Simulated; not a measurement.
## GeS (Pnma): the dielectric response by several routes

Aim: the electronic dielectric constant of GeS (Pnma) by perturbation theory, a sum over states and the RPA step of G0W0.

Main program and level: unnamed code; linear response on PBE, plane waves, PAW.

Report form: the programs' logs are mostly left out.

**1. Starting point**

The structure is orthorhombic, space group Pnma (No. 62). Conventional cell: a = 10.481 Å, b = 3.646 Å, c = 4.299 Å, α = 90.00°, β = 90.00°, γ = 90.00°. Nearest to Ge lie 3 S at 2.44 to 2.45 Å. S has 3 Ge at 2.44 to 2.45 Å nearest. Farther neighbours and most contacts between anions are not listed.

The cell and positions come from the Crystallography Open Database and are kept as given unless a step says otherwise. The default PAW set here is soft_2. Its files were made with PBE.

**2. Response to a homogeneous field**

The response to a uniform field gives ε∞, a yardstick for the screening that GW builds on its mesh.

This step: dielectric response by perturbation theory, PBE, plane waves, PAW.

Contents of input.yaml:

```yaml
crystal:
  lattice:
    - [10.481, 0.0, 0.0]
    - [0.0, 3.646, 0.0]
    - [0.0, 0.0, 4.299]
  atoms:
    - { symbol: Ge, position: [0.1221, 0.25, 0.1277] }
    - { symbol: Ge, position: [0.3779, 0.75, 0.6277] }
    - { symbol: Ge, position: [0.6221, 0.25, 0.3723] }
    - { symbol: Ge, position: [0.8779, 0.75, 0.8723] }
    - { symbol: S, position: [0.8495, 0.25, 0.5023] }
    - { symbol: S, position: [0.6505, 0.75, 0.0023] }
    - { symbol: S, position: [0.3495, 0.25, 0.9977] }
    - { symbol: S, position: [0.1505, 0.75, 0.4977] }
kpoints:
  mp_grid: { grid: [2, 6, 6] }
hamiltonian:
  xc: pbe
scf:
  occupations: { method: fixed }
dielectric: {}
```

Command:

```console
dft run input.yaml --threads 2 --pin off --max-ram 92160MiB --backend cuda --events-out ev --progress --plain --runs-dir out --devices 1 --max-vram 13GiB  # rebuilt from the run's record
```

It took 65 s on 1 × NVIDIA H100 80GB HBM3 (shared by 6 runs) with 2 threads of AMD EPYC 7R13 (Zen 3), shared host; peak memory 5.1 GiB; 78 s of CPU time.

This step gave:

```
stated error of ε∞ : 0.064
```

One over ε∞ averages 0.08, well under the quarter of exact exchange in PBE0, which by this rule of thumb may open the gap too far.

High-frequency dielectric tensor:

```
13.41  0.00  0.00
 0.00 13.57  0.00
 0.00  0.00 12.54
```

Born effective charge (e), principal values of the symmetric part by kind of site:

```tsv
atom	atoms with these values	low	middle	high	mean
Ge1	4	2.43	3.16	3.21	2.93
S5	4	-3.64	-3.21	-1.95	-2.93
```

In full for S5:

```
-2.98  0.00 -0.79
 0.00 -3.21  0.00
-0.85  0.00 -2.61
```

**3. Independent-particle spectrum**

The independent-particle spectrum shows where the oscillator strength lies, before excitons and local fields.

This step: independent-particle optics on PBE, plane waves, PAW.

Edit input.yaml of step 2 so:

```diff
@@ -20,2 +20,4 @@
   occupations: { method: fixed }
-dielectric: {}
+  n_extra_bands: 112
+output:
+  optics: { e_range: [0, 25], de: 0.1, sigma: 0.2 }
```

Run time: 45 s. Hardware: 1 × NVIDIA H100 80GB HBM3 (shared by 6 runs) with 2 threads; peak memory 2.6 GiB; 67 s of CPU time.

Numbers from this step:

```yaml
eps_infinity_without_local_fields_xx_yy_zz: 14.52, 14.42, 13.70
electrons_in_the_f_sum_xx_yy_zz: 41.77, 41.83, 41.73
bands_in_the_explicit_sum_the_static_value_is_completed_to_all_bands: 152
```

The sum gives ε∞ = 14.52, 14.42 and 13.70 without local fields.

The ε₂ has structure finer than the step of the table below, so its rows give means over 0.5 eV, whole bins alone (the curve runs from 0 to 25 eV). Peaks (eV: height): xx 2.40: 17.2, 4.10: 21.1; yy 2.80: 20.7, 4.20: 20.2; zz 4.00: 22.7.

Independent particles, no local fields, Gaussian width 0.2 eV. Table of ε₂ by photon energy; means over each step:

```tsv
photon energy (eV)	xx	yy	zz
0.5	0	0	8.9e-5
1.0	0.00577	4.7e-4	0.0623
1.5	2.33	0.490	2.10
2.0	12.6	6.05	7.24
2.5	16.2	16.6	11.2
3.0	13.5	19.9	14.6
3.5	13.1	17.9	18.3
4.0	19.4	19.1	22.1
4.5	15.7	19.0	18.6
5.0	13.8	14.0	12.2
5.5	12.3	12.3	10.2
6.0	8.86	10.2	7.73
6.5	5.97	6.17	5.81
7.0	4.49	4.57	4.67
7.5	4.13	3.64	3.34
8.0	3.64	3.27	2.93
8.5	3.17	2.72	2.83
9.0	2.86	2.48	3.18
9.5	3.00	2.36	3.14
10.0	3.06	2.02	2.37
10.5	2.26	1.95	2.46
11.0	1.71	1.74	2.40
11.5	1.45	1.41	2.03
12.0	1.25	1.08	1.52
12.5	1.01	0.912	1.13
13.0	0.785	0.738	0.888
13.5	0.659	0.601	0.759
14.0	0.592	0.582	0.637
14.5	0.557	0.549	0.527
15.0	0.529	0.491	0.460
15.5	0.449	0.439	0.443
16.0	0.409	0.392	0.391
16.5	0.364	0.348	0.368
17.0	0.324	0.311	0.343
17.5	0.294	0.278	0.289
18.0	0.245	0.239	0.258
18.5	0.215	0.214	0.221
19.0	0.194	0.186	0.172
19.5	0.181	0.159	0.154
20.0	0.155	0.140	0.132
20.5	0.135	0.123	0.124
21.0	0.111	0.105	0.107
21.5	0.0976	0.0898	0.0934
22.0	0.0856	0.0842	0.0838
22.5	0.0729	0.0751	0.0748
23.0	0.0678	0.0630	0.0656
23.5	0.0621	0.0525	0.0576
24.0	0.0536	0.0461	0.0522
24.5	0.0481	0.0430	0.0478
```

Independent particles, no local fields, Gaussian width 0.2 eV. The loss function by photon energy; read off at these points:

```tsv
photon energy (eV)	xx	yy	zz
1.00	0	0	1.2e-4
1.50	0.00258	5.3e-4	0.00449
2.00	0.0211	0.00896	0.0170
2.50	0.0393	0.0212	0.0262
3.00	0.0526	0.0368	0.0321
3.50	0.0485	0.0476	0.0370
4.00	0.0424	0.0470	0.0418
4.50	0.0659	0.0515	0.0513
5.00	0.0710	0.0689	0.0729
5.50	0.0734	0.0735	0.0843
6.00	0.0813	0.0678	0.0901
6.50	0.0999	0.0800	0.117
7.00	0.139	0.107	0.122
7.50	0.167	0.133	0.169
8.00	0.187	0.157	0.218
8.50	0.210	0.181	0.291
9.00	0.249	0.229	0.264
9.50	0.266	0.226	0.237
10.00	0.220	0.268	0.292
10.50	0.221	0.281	0.309
11.00	0.246	0.282	0.293
11.50	0.294	0.282	0.277
12.00	0.318	0.309	0.277
12.50	0.334	0.366	0.299
13.00	0.379	0.397	0.373
13.50	0.491	0.506	0.426
14.00	0.611	0.674	0.506
14.50	0.796	0.804	0.598
15.00	0.871	0.907	0.829
15.50	1.07	1.15	1.02
16.00	1.34	1.35	1.29
16.50	1.64	1.74	1.68
17.00	2.09	2.14	1.88
17.50	2.57	2.81	2.52
18.00	3.52	3.72	3.26
18.50	4.54	4.56	4.12
18.90	5.05	5.23	5.56
19.00	4.98	5.24	5.93
19.10	4.88	5.24	6.08
19.20	4.76	5.25	5.97
19.50	4.62	5.05	5.32
20.00	3.82	3.61	3.87
20.50	2.88	2.51	2.56
21.00	1.82	1.68	1.74
21.50	1.20	1.05	1.12
22.00	0.835	0.774	0.797
22.50	0.566	0.583	0.581
23.00	0.430	0.405	0.421
23.50	0.338	0.283	0.308
24.00	0.249	0.208	0.239
24.50	0.189	0.170	0.188
25.00	0.158	0.132	0.157
```

Independent particles, no local fields, Gaussian width 0.2 eV. The ε₁ by photon energy:

```tsv
photon energy (eV)	xx	yy	zz
0.0	14.5	14.4	13.7
0.5	14.9	14.7	14.0
1.0	16.4	15.8	15.3
1.5	21.8	18.9	19.1
2.0	21.0	24.5	19.2
2.5	12.2	22.6	17.4
3.0	8.67	12.0	15.6
3.5	10.0	7.74	12.7
4.0	7.37	6.20	5.26
4.5	-0.324	-0.596	-3.45
5.0	-1.47	-3.72	-4.83
5.5	-3.54	-4.04	-4.02
6.0	-5.61	-6.69	-5.14
6.5	-4.93	-6.25	-4.03
7.0	-3.51	-4.68	-4.04
7.5	-2.75	-3.75	-2.94
8.0	-2.51	-3.18	-2.20
8.5	-2.26	-2.77	-1.36
9.0	-1.83	-2.16	-1.38
9.5	-1.49	-2.20	-1.76
10.0	-2.08	-1.86	-1.62
10.5	-2.26	-1.77	-1.36
11.0	-2.00	-1.77	-1.55
11.5	-1.68	-1.74	-1.79
12.0	-1.54	-1.52	-1.78
12.5	-1.42	-1.29	-1.58
13.0	-1.20	-1.14	-1.26
13.5	-0.951	-0.904	-1.10
14.0	-0.784	-0.725	-0.923
14.5	-0.623	-0.618	-0.775
15.0	-0.573	-0.548	-0.584
15.5	-0.469	-0.436	-0.486
16.0	-0.370	-0.369	-0.388
16.5	-0.300	-0.280	-0.291
17.0	-0.225	-0.221	-0.254
17.5	-0.164	-0.145	-0.177
18.0	-0.0997	-0.0882	-0.113
18.5	-0.0307	-0.0261	-0.0682
19.0	0.0374	0.0298	-2.5e-4
19.5	0.0783	0.0792	0.0710
20.0	0.129	0.138	0.129
20.5	0.170	0.184	0.182
21.0	0.220	0.226	0.223
21.5	0.267	0.277	0.272
22.0	0.308	0.318	0.312
22.5	0.350	0.351	0.352
23.0	0.393	0.389	0.390
23.5	0.425	0.426	0.428
24.0	0.461	0.466	0.464
24.5	0.500	0.502	0.501
25.0	0.537	0.542	0.539
```

**4. RPA screening from the G0W0 run**

Now the one-shot GW correction: screening in the RPA, then the self-energy of the levels asked for.

This step: G0W0 on PBE, plane waves, PAW.

Edit input.yaml of step 3 so:

```diff
@@ -15,3 +15,3 @@
 kpoints:
-  mp_grid: { grid: [2, 6, 6] }
+  mp_grid: { grid: [2, 4, 4] }
 hamiltonian:
@@ -20,4 +20,7 @@
   occupations: { method: fixed }
-  n_extra_bands: 112
-output:
-  optics: { e_range: [0, 25], de: 0.1, sigma: 0.2 }
+gw:
+  n_empty_bands: 1055
+  ecut_chi: 200.0
+  qp_bands: [v2, c2]
+  qp_kpoints: band_edges
+  screening: { model: contour_deformation }
```

Run time: 69 s. Hardware: 1 × NVIDIA H100 80GB HBM3 (shared by 6 runs) with 2 threads; peak memory 5.1 GiB; 2 min of CPU time.

Numbers from this step:

- bands summed: 1095
- RPA ε∞ on this mesh (eigenvalues): 11.05, 11.57, 16.02
- plane waves in the screening matrix: 1057
- G0W0 gap on the mesh: 1.600 eV
- k of the valence top: 0, 0, 0
- k of the conduction bottom: 0, 0, 0
- starting gap on the mesh: 1.127 eV
- least direct G0W0 gap on the computed points: 1.600 eV

The gap on the mesh goes from 1.13 eV to 1.60 eV, a correction of +0.47 eV. Between the two edge states, bare exchange in place of the xc potential would open the gap by 5.19 eV, and correlation takes back 4.72 eV.

Mean over the mesh in bins of 0.25 1/Å. Static inverse dielectric function, diagonal against length of q+G:

```tsv
length of q+G (Å⁻¹)	static inverse dielectric function, diagonal
0.33	0.115
0.52	0.155
0.76	0.216
1.00	0.285
1.25	0.366
1.50	0.442
1.76	0.515
2.00	0.577
2.26	0.641
2.51	0.695
2.76	0.741
3.02	0.781
3.26	0.813
3.50	0.842
3.75	0.868
4.00	0.892
4.25	0.912
4.50	0.927
4.76	0.940
5.00	0.950
5.25	0.959
5.51	0.966
5.75	0.971
6.00	0.976
6.25	0.980
6.50	0.984
6.75	0.987
7.00	0.990
7.19	0.991
```

**5. The values together**

Times are wall times on 1 × NVIDIA H100 80GB HBM3 (shared by 6 runs) with 2 threads of AMD EPYC 7R13 (Zen 3), shared host, good to a factor of about two.

```tsv
method	mesh	ε∞, low	middle	high	mean	time
perturbation theory (local fields and xc kernel)	2×6×6 (response on 1008 points)	12.54	13.41	13.57	13.18	65 s
sum over states (no local fields)	2×6×6	13.70	14.42	14.52	14.22	45 s
RPA with local fields, on the GW mesh	2×4×4	11.05	11.57	16.02	12.88	69 s
```

**6. Outcome**

```json
{
 "perturbation theory (local fields and xc kernel)": "12.54, 13.41, 13.57",
 "sum over states (no local fields)": "13.70, 14.42, 14.52",
 "RPA with local fields, on the GW mesh": "11.05, 11.57, 16.02"
}
```

Mean Born effective charge: Ge1 2.93, S5 -2.93 e. The most distinct maxima of the ε₂ (xx) lie at 2.4 and 4.1 eV, the highest at 4.1 eV. The loss function (xx) has its highest peak at 18.9 eV. The sum without local fields gives 14.22 in the mean against 13.18 by perturbation theory; local fields lower ε∞ and the xc kernel gives part of it back, though the sum also carries the error of its own mesh. The RPA values on the 2×4×4 mesh average 0.98 times those of perturbation theory (means 12.88 and 13.18, which can hide unlike anisotropies). Without the xc kernel RPA should lie a little lower, and the mean does, by little. PBE usually puts the gap too low, which tends to raise ε∞. Ions are clamped, so the lattice part of the static constant is not in these numbers.

[Paths, hosts, dates, memory and timing lines, banners, echoed tables and standing remarks are left out of the program output.]

[Logs are printed without paths, hosts, clocks, repeated set-up lines and the standing remarks that a program may print on its own settings, such as how far it seeks lower states.]

[Runs of the session that timed out or met a known fault of the program may be left out.]

[Cells called generated may have been cut or substituted from an entry of the Crystallography Open Database or the Materials Project.]

[Hosts, paths, dates, database ids (printed as entryN), source tags and the programs' standing remarks are cut or masked in the printed files.]
